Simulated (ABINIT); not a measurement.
**Beyond one shot: WS2 (Tungstenite)**

Aim: iterate the self-energy on WS2 (Tungstenite) and follow the gap from cycle to cycle.

Method: LDA and many-body steps on it, plane waves, in ABINIT 10.8.3.

### Step 1. The starting structure

The structure is hexagonal, space group P6_3/mmc (No. 194). The conventional cell has a = 3.153 Å, b = 3.153 Å, c = 12.323 Å, α = 90.00°, β = 90.00°, γ = 120.00°. Nearest to W lie 6 S at 2.40 Å. Nearest to S lie 3 W at 2.40 Å. Farther neighbours and most contacts between anions are not listed.

The cell and positions come from the Crystallography Open Database and are kept as given unless a step says otherwise. Spin-orbit coupling is left out unless a step names it.

### Step 2. Empty states on the mesh, 3×3×1 mesh, 380 bands

This step: ABINIT 10.8.3; DFT, LDA, plane waves, norm-conserving pseudopotentials.

The sums over transitions need many empty states on a uniform mesh; this step solves for them.

Input file run.abi:

```
acell 3*1.0 Angstrom
rprim 
  3.153199999992 0.000000000002 0.000000000000
  -1.576599999998 2.730751303206 0.000000000000
  0.000000000000 0.000000000000 12.323000000000
ntypat 2
znucl 74 16
natom 6
typat 1 1 2 2 2 2
xred 
  0.333333333333 0.666666666667 0.250000000000
  0.666666666667 0.333333333333 0.750000000000
  0.333333333333 0.666666666667 0.622500000000
  0.666666666667 0.333333333333 0.122500000000
  0.333333333333 0.666666666667 0.877500000000
  0.666666666667 0.333333333333 0.377500000000
pp_dirpath "pseudos"
pseudos "W.upf, S.upf"
ecut 29
ngkpt 3 3 1
nshiftk 1
shiftk 0 0 0
kptopt 1
chksymbreak 0
iscf -2
irdden 1
istwfk *1
nband 380
nbdbuf 34
tolwfr 1e-09
nstep 60
prtvol 0
indata_prefix "in"
outdata_prefix "out"
tmpdata_prefix "tmp"
```

Command:

```sh
OMP_NUM_THREADS=1 mpirun -n 3 abinit run.abi > log
```

Numbers of over 12 decimals in the logs are rounded to 6 here.

The program printed:

```text
.Version 10.8.3 of ABINIT. v10.8.2 released Aug 2026.

 Symmetries : space group P6_3/m m c (#194); Bravais hP (primitive hexag.)
[... echo of the input left out ...]
== DATASET  1 ==================================================================
-   mpi_nproc: 3, omp_nthreads: 1 (-1 if OMP is not activated)

--- !DatasetInfo
iteration_state: {dtset: 1, }
dimensions: {natom: 6, nkpt: 3, mband: 380, nsppol: 1, nspinor: 1, nspden: 1, mpw: 5373, }
cutoff_energies: {ecut:  29.0, pawecutdg:  -1.0, }
[...]
4.49650    4.51695    4.52951    4.55437    4.55437    4.56987    4.61236    4.61236
   4.61765    4.62481    4.62483    4.66974    4.67008    4.70322    4.70620    4.71243
   4.71642    4.72170    4.72464    4.73654
 prteigrs : prtvol=0 or 1, do not print more k-points.

== END DATASET(S) ==============================================================
================================================================================

 -outvars: echo values of variables after computation  --------
            nband         380
             nkpt           3
          spgroup         194
 [... the other variables as echoed above ...]

 Calculation completed.
```

Run time: 2.5 min. Hardware: 3 MPI ranks of Arm Neoverse V1, shared host; peak memory 0.4 GiB; 7.5 min of CPU time.

This step gave:

```
gap                                                           : 1.264 eV
k of the valence top                                          : 0, 0, 0
k of the conduction bottom                                    : 0.3333, 0.3333, 0
least direct gap                                              : 1.813 eV
k points computed                                             : 3
lowest point of the top converged band, above the valence top : 107.3584 eV
```

On this mesh the gap is 1.264 eV.

The density comes from a self-consistent run that is not shown.

### Step 3. Screening, 3×3×1 mesh, 346 bands, screening to 179.6 eV

The RPA dielectric matrix is built and inverted for each q.

This step: RPA screening on LDA, plane waves, norm-conserving pseudopotentials.

run.abi: that of step 2 with these lines changed.

```diff
@@ -24,10 +24,11 @@
 chksymbreak 0
-iscf -2
-irdden 1
 istwfk *1
-nband 380
-nbdbuf 34
-tolwfr 1e-09
-nstep 60
-prtvol 0
+occopt 1
+irdwfk 1
+optdriver 3
+nband 346
+ecuteps 6.6
+inclvkb 2
+awtr 1
+symchi 1
 indata_prefix "in"
```

Command:

```sh
OMP_NUM_THREADS=1 mpirun -n 4 abinit run.abi > log
```

The program printed:

```text
.Version 10.8.3 of ABINIT. v10.8.2 released Aug 2026.

 Symmetries : space group P6_3/m m c (#194); Bravais hP (primitive hexag.)
[... echo of the input left out ...]
== DATASET  1 ==================================================================
-   mpi_nproc: 4, omp_nthreads: 1 (-1 if OMP is not activated)

--- !DatasetInfo
iteration_state: {dtset: 1, }
dimensions: {natom: 6, nkpt: 3, mband: 346, nsppol: 1, nspinor: 1, nspden: 1, mpw: 5373, }
cutoff_energies: {ecut:  29.0, pawecutdg:  -1.0, }
electrons: {nelect:   5.20000000E+01, charge:   0.00000000E+00, occopt:   1.00000000E+00, tsmear:   1.00000000E-02, }

 SCREENING: Calculation of the susceptibility and dielectric matrices

 Based on a program developped by R.W. Godby, V. Olevano, G. Onida, and L. Reining.
 Incorporated in ABINIT by V. Olevano, G.-M. Rignanese, and M. Torrent.
.Using double precision arithmetic ; gwpc =  8

[... cell and pseudopotentials left out ...]
--------------------------------------------------------------------------------

 ==== K-mesh for the wavefunctions ====
 Number of points in the irreducible wedge :     3
[... list of points left out ...]
 Together with 24 symmetry operations and time-reversal symmetry
 yields     9 points in the full Brillouin Zone.

 ==== Q-mesh for the screening function ====
 Number of points in the irreducible wedge :     3
[... list of points left out ...]
 Together with 24 symmetry operations and time-reversal symmetry
 yields     9 points in the full Brillouin Zone.

 setmesh: FFT mesh size selected  =    20x   20x   90
          total number of points  =        36000

 vcoul_init : cutoff-mode = AUXILIARY_FUNCTION
 q-points for optical limit:   1
     1)      0.000010    0.000020    0.000030

- screening: taking advantage of time-reversal symmetry
- Maximum band index for partially occupied states nbvw = 26
- Remaining bands to be divided among processors   nbcw = 320
- Number of bands treated by each node ~80

 Number of electrons calculated from density =   52.0000; Expected =   52.0000
 average of density, n =  0.072620
 r_s =    1.4869
 omega_plasma =   25.9946 [eV]

 calculating chi0 at frequencies [eV] :
  1    0.000000E+00    0.000000E+00
  2    0.000000E+00    2.599465E+01

--------------------------------------------------------------------------------
  q-point number  1        q = ( 0.000000, 0.000000, 0.000000) [r.l.u.]
--------------------------------------------------------------------------------
[... chi0 elements left out ...]
 For q-point:  0.000010 0.000020 0.000030
  dielectric constant =  17.6859
  dielectric constant without local fields =  19.8339

  Average fulfillment of the sum rule on Im[epsilon] for q-point    1 :     92.41  [%]
[... wings left out ...]
  q-point number  2        q = ( 0.333333, 0.000000, 0.000000) [r.l.u.]
--------------------------------------------------------------------------------
[... chi0 elements left out ...]
  Average fulfillment of the sum rule on Im[epsilon] for q-point    2 :     90.85  [%]

 [... 1 further q-points ...]
```

The job ended after 83 s (4 MPI ranks; peak memory 1.4 GiB).

Numbers from this step:

```yaml
eps_infinity_with_local_fields_on_this_mesh_along_the_program_s_q_direction: 17.69
the_same_without_local_fields: 19.83
plasma_frequency: 25.99 eV
plane_waves_in_the_screening_matrix: 573
```

Local fields lower ε∞ by 11 %. On a Γ-centred mesh this coarse the value itself is usually too large, while a short band sum pulls it down.

### Step 4. G0W0

The self-energy is evaluated for the states that the input lists, and the levels follow from it, in one-shot runs by the linearised quasiparticle equation.

This step: G0W0 on LDA, plane waves, norm-conserving pseudopotentials.

run.abi: that of step 3 with these lines changed.

```diff
@@ -27,8 +27,17 @@
 irdwfk 1
-optdriver 3
+optdriver 4
 nband 346
+gwcalctyp 0
+ecutsigx 29
+symsigma 1
+nkptgw 2
+kptgw 
+  0.0000000000 0.0000000000 0.0000000000
+  0.3333333333 0.3333333333 0.0000000000
+bdgw 
+  25 28
+  25 28
 ecuteps 6.6
-inclvkb 2
-awtr 1
-symchi 1
+irdscr 1
+ppmodel 1
 indata_prefix "in"
```

The program printed:

```text
.Version 10.8.3 of ABINIT. v10.8.2 released Aug 2026.

 Symmetries : space group P6_3/m m c (#194); Bravais hP (primitive hexag.)
[... echo of the input left out ...]
== DATASET  1 ==================================================================
-   mpi_nproc: 4, omp_nthreads: 1 (-1 if OMP is not activated)

--- !DatasetInfo
iteration_state: {dtset: 1, }
dimensions: {natom: 6, nkpt: 3, mband: 346, nsppol: 1, nspinor: 1, nspden: 1, mpw: 5373, }
cutoff_energies: {ecut:  29.0, pawecutdg:  -1.0, }
electrons: {nelect:   5.20000000E+01, charge:   0.00000000E+00, occopt:   1.00000000E+00, tsmear:   1.00000000E-02, }

 SIGMA: Calculation of the GW corrections

 Based on a program developped by R.W. Godby, V. Olevano, G. Onida, and L. Reining.
 Incorporated in ABINIT by V. Olevano, G.-M. Rignanese, and M. Torrent.
.Using double precision arithmetic ; gwpc =  8

[... cell and pseudopotentials left out ...]
--------------------------------------------------------------------------------

 ==== K-mesh for the wavefunctions ====
 Number of points in the irreducible wedge :     3
[... list of points left out ...]
 Together with 24 symmetry operations and time-reversal symmetry
 yields     9 points in the full Brillouin Zone.

 ==== Q-mesh for screening function ====
 Number of points in the irreducible wedge :     3
[... list of points left out ...]
 Together with 24 symmetry operations and time-reversal symmetry
 yields     9 points in the full Brillouin Zone.

 vcoul_init : cutoff-mode = AUXILIARY_FUNCTION
 q-points for optical limit:   1
     1)      0.000010    0.000020    0.000030
 setmesh: FFT mesh size selected  =    25x   25x  120
          total number of points  =        75000

 Number of electrons calculated from density =   52.0000; Expected =   52.0000
 average of density, n =  0.072620
 r_s =    1.4869
 omega_plasma =   25.9946 [eV]

 === KS Band Gaps ===
  >>>> For spin  1
   Minimum direct gap =   1.8128 [eV], located at k-point      :   0.3333  0.3333  0.0000
   Fundamental gap    =   1.2635 [eV], Top of valence bands at :   0.0000  0.0000  0.0000
                                       Bottom of conduction at :   0.3333  0.3333  0.0000
 SIGMA fundamental parameters:
 PLASMON POLE MODEL  1
 number of plane-waves for SigmaX                 5343
 number of plane-waves for SigmaC and W            573
 number of plane-waves for wavefunctions          5343
 number of bands                                   346
 number of independent spin polarizations            1
 number of spinorial components                      1
 number of k-points in IBZ                           3
 number of q-points in IBZ                           3
 number of symmetry operations                      24
 number of k-points in BZ                            9
 number of q-points in BZ                            9
 number of frequencies for dSigma/dE                 9
 frequency step for dSigma/dE [eV]                0.25
 number of omega for Sigma on real axis              0
 max omega for Sigma on real axis  [eV]           0.00
 zcut for avoiding poles [eV]                     0.10

 EPSILON^-1 parameters (SCR file):
 dimension of the eps^-1 matrix on file            573
 dimension of the eps^-1 matrix used               573
 number of plane-waves for wavefunctions          5343
 number of bands                                   346
 number of q-points in IBZ                           3
 number of frequencies                               2
 number of real frequencies                          1
 number of imag frequencies                          1

 matrix elements of self-energy operator (all in [eV])

 Perturbative Calculation

--- !SelfEnergy_ee
iteration_state: {dtset: 1, }
kpoint     : [   0.000,    0.000,    0.000, ]
spin       : 1
KS_gap     :    2.295
QP_gap     :    2.767
Delta_QP_KS:    0.472
data: !SigmaeeData |
     Band     E0 <VxcDFT>   SigX SigC(E0)      Z dSigC/dE  Sig(E)    E-E0       E
       25   8.048 -14.523 -15.635   0.960   0.785  -0.274 -14.642  -0.119   7.928
       26   9.323 -15.563 -16.410   0.658   0.780  -0.282 -15.711  -0.148   9.175
       27  11.617 -15.184 -10.324  -4.445   0.782  -0.278 -14.859   0.325  11.942
       28  11.617 -15.184 -10.324  -4.445   0.782  -0.278 -14.859   0.325  11.942

--- !SelfEnergy_ee
iteration_state: {dtset: 1, }
kpoint     : [   0.333,    0.333,    0.000, ]
spin       : 1
KS_gap     :    1.813
QP_gap     :    2.506
Delta_QP_KS:    0.693
data: !SigmaeeData |
     Band     E0 <VxcDFT>   SigX SigC(E0)      Z dSigC/dE  Sig(E)    E-E0       E
       25   8.555 -15.104 -16.283   1.023   0.783  -0.278 -15.226  -0.122   8.432
       26   8.773 -15.526 -16.660   0.985   0.781  -0.280 -15.643  -0.117   8.656
       27  10.586 -16.447 -11.235  -4.475   0.781  -0.280 -15.871   0.576  11.162
       28  10.586 -16.447 -11.235  -4.475   0.781  -0.280 -15.871   0.576  11.162

== END DATASET(S) ==============================================================
================================================================================

 -outvars: echo values of variables after computation  --------
           etotal      0.0000000000E+00
            nband         346
             nkpt           3
          spgroup         194
 [... the other variables as echoed above ...]

 Calculation completed.
```

Run time: 42 s. Hardware: 4 MPI ranks; peak memory 1.3 GiB; 2.8 min of CPU time.

Numbers from this step:

| Item | Value |
| --- | --- |
| G0W0 gap on the points computed | 1.987 eV |
| starting gap on the mesh | 1.264 eV |
| k of the valence top | 0, 0, 0 |
| k of the conduction bottom | 0.3333, 0.3333, 0 |
| Z at the valence top | 0.78 |
| Z at the conduction bottom | 0.781 |
| least direct G0W0 gap on the computed points | 2.506 eV |

The gap on the mesh goes from 1.26 eV to 1.99 eV, a correction of +0.72 eV.

### Step 5. evGW0, cycle 1

This step: evGW0 on LDA, plane waves, norm-conserving pseudopotentials.

run.abi: that of step 4 with these lines changed.

```diff
@@ -29,12 +29,14 @@
 nband 346
-gwcalctyp 0
+gwcalctyp 10
 ecutsigx 29
 symsigma 1
-nkptgw 2
+nkptgw 3
 kptgw 
   0.0000000000 0.0000000000 0.0000000000
+  0.3333333333 0.0000000000 0.0000000000
   0.3333333333 0.3333333333 0.0000000000
 bdgw 
-  25 28
-  25 28
+  13 32
+  13 32
+  13 32
 ecuteps 6.6
```

The program printed:

```text
.Version 10.8.3 of ABINIT. v10.8.2 released Aug 2026.

 Symmetries : space group P6_3/m m c (#194); Bravais hP (primitive hexag.)
[... echo of the input left out ...]
== DATASET  1 ==================================================================
-   mpi_nproc: 4, omp_nthreads: 1 (-1 if OMP is not activated)

--- !DatasetInfo
iteration_state: {dtset: 1, }
dimensions: {natom: 6, nkpt: 3, mband: 346, nsppol: 1, nspinor: 1, nspden: 1, mpw: 5373, }
cutoff_energies: {ecut:  29.0, pawecutdg:  -1.0, }
electrons: {nelect:   5.20000000E+01, charge:   0.00000000E+00, occopt:   1.00000000E+00, tsmear:   1.00000000E-02, }

 SIGMA: Calculation of the GW corrections

 Based on a program developped by R.W. Godby, V. Olevano, G. Onida, and L. Reining.
 Incorporated in ABINIT by V. Olevano, G.-M. Rignanese, and M. Torrent.
.Using double precision arithmetic ; gwpc =  8

[... cell and pseudopotentials left out ...]
--------------------------------------------------------------------------------

 ==== K-mesh for the wavefunctions ====
 Number of points in the irreducible wedge :     3
[... list of points left out ...]
 Together with 24 symmetry operations and time-reversal symmetry
 yields     9 points in the full Brillouin Zone.

 ==== Q-mesh for screening function ====
 Number of points in the irreducible wedge :     3
[... list of points left out ...]
 Together with 24 symmetry operations and time-reversal symmetry
 yields     9 points in the full Brillouin Zone.

 vcoul_init : cutoff-mode = AUXILIARY_FUNCTION
 q-points for optical limit:   1
     1)      0.000010    0.000020    0.000030
 setmesh: FFT mesh size selected  =    25x   25x  120
          total number of points  =        75000

 Number of electrons calculated from density =   52.0000; Expected =   52.0000
[...]
--- !SelfEnergy_ee
iteration_state: {dtset: 1, }
kpoint     : [   0.333,    0.000,    0.000, ]
spin       : 1
KS_gap     :    3.353
QP_gap     :    3.931
Delta_QP_KS:    0.578
data: !SigmaeeData |
     Band     E_DFT   <VxcDFT>   E(N-1)  <Hhartree>   SigX  SigC[E(N-1)]    Z     dSigC/dE  Sig[E(N)]  DeltaE  E(N)_pert E(N)_diago
[...]
--- !SelfEnergy_ee
iteration_state: {dtset: 1, }
kpoint     : [   0.333,    0.333,    0.000, ]
spin       : 1
KS_gap     :    1.813
QP_gap     :    2.506
Delta_QP_KS:    0.693
data: !SigmaeeData |
     Band     E_DFT   <VxcDFT>   E(N-1)  <Hhartree>   SigX  SigC[E(N-1)]    Z     dSigC/dE  Sig[E(N)]  DeltaE  E(N)_pert E(N)_diago
[...]
31    12.611   -15.898    12.611    28.509   -10.480    -4.839     0.779    -0.284   -15.447     0.451    13.062    13.190
       32    12.611   -15.898    12.611    28.509   -10.480    -4.839     0.779    -0.284   -15.447     0.451    13.062    13.190

 New Fermi energy :        3.758847E-01 Ha ,    1.022834E+01 eV

 === QP Band Gaps ===
  >>>> For spin  1
   Minimum direct gap =   2.6998 [eV], located at k-point      :   0.3333  0.3333  0.0000
   Fundamental gap    =   2.1898 [eV], Top of valence bands at :   0.0000  0.0000  0.0000
                                       Bottom of conduction at :   0.3333  0.3333  0.0000

 writing QP data on file : out_QPS

 Convergence of QP corrections
 >>>>> For spin  1 <<<<<
.  kptgw no:  1; Maximum DeltaE = (   0.000   0.000) for band index:  3
.  kptgw no:  2; Maximum DeltaE = (   0.311   0.000) for band index:  9
.  kptgw no:  3; Maximum DeltaE = (   0.414  -0.000) for band index: 10

== END DATASET(S) ==============================================================
================================================================================

 -outvars: echo values of variables after computation  --------
           etotal      0.0000000000E+00
            nband         346
             nkpt           3
          spgroup         194
 [... the other variables as echoed above ...]

 Calculation completed.
```

Elapsed: 5.9 min, on 4 MPI ranks; peak memory 1.4 GiB; 24 min of CPU time.

This step gave:

| Property | Result |
| --- | --- |
| quasiparticle gap on the points computed | 2.190 eV |
| gap of the density functional on the mesh | 1.264 eV |
| k of the valence top | 0, 0, 0 |
| k of the conduction bottom | 0.3333, 0.3333, 0 |
| Z at the valence top | 0.78 |
| Z at the conduction bottom | 0.781 |
| least direct quasiparticle gap on the computed points | 2.700 eV |

Against G0W0 in ABINIT (3×3×1 mesh, 346 bands, screening to 179.6 eV, Godby-Needs plasmon pole), the gap moves by +0.203 eV. This first cycle still uses the starting levels; it takes the full correction, at all points of the mesh, and its linearised value is 1.987 eV.

### Step 6. evGW0, cycle 2

The corrected levels of the last cycle go back in.

run.abi: that of step 5 with these lines changed.

```diff
@@ -44,2 +44,3 @@
 ppmodel 1
+irdqps 1
 indata_prefix "in"
```

The program printed:

```text
.Version 10.8.3 of ABINIT. v10.8.2 released Aug 2026.

 Symmetries : space group P6_3/m m c (#194); Bravais hP (primitive hexag.)
[... echo of the input left out ...]
== DATASET  1 ==================================================================
-   mpi_nproc: 4, omp_nthreads: 1 (-1 if OMP is not activated)

--- !DatasetInfo
iteration_state: {dtset: 1, }
dimensions: {natom: 6, nkpt: 3, mband: 346, nsppol: 1, nspinor: 1, nspden: 1, mpw: 5373, }
cutoff_energies: {ecut:  29.0, pawecutdg:  -1.0, }
[...]
Convergence of QP corrections
 >>>>> For spin  1 <<<<<
.  kptgw no:  1; Maximum DeltaE = ( -13.666  -0.002) for band index:  1
.  kptgw no:  2; Maximum DeltaE = (   0.069  -0.000) for band index: 16
.  kptgw no:  3; Maximum DeltaE = (   0.015   0.000) for band index:  5

== END DATASET(S) ==============================================================
================================================================================

 -outvars: echo values of variables after computation  --------
           etotal      0.0000000000E+00
            nband         346
             nkpt           3
          spgroup         194
 [... the other variables as echoed above ...]

 Calculation completed.
```

Run time: 5.8 min. Hardware: 4 MPI ranks; peak memory 1.4 GiB.

Numbers from this step:

```
quasiparticle gap on the points computed              : 2.054 eV
gap of the density functional on the mesh             : 1.264 eV
k of the valence top                                  : 0, 0, 0
k of the conduction bottom                            : 0.3333, 0.3333, 0
least direct quasiparticle gap on the computed points : 2.571 eV
```

Against the cycle before, the gap moves by −0.136 eV.

[end of part 1 of 3]

[Paths, hosts, dates, memory and timing lines, banners, echoed tables and standing remarks are left out of the program output.]

[Logs are printed without paths, hosts, clocks, repeated set-up lines and the standing remarks that a program may print on its own settings, such as how far it seeks lower states.]

[Runs of the session that timed out or met a known fault of the program may be left out.]

[Hosts, paths, dates, database ids (printed as entryN), source tags and the programs' standing remarks are cut or masked in the printed files.]

[G0W0 gaps are taken among the corrected bands and points alone; a level outside them can change the order at an edge.]

[Where the unnamed code stands beside ABINIT at settings called matched, ABINIT's density can come from a denser mesh and the files from another edition; pairs whose starting gaps differed by over 0.03 eV were left out, so agreement reads better than it is.]
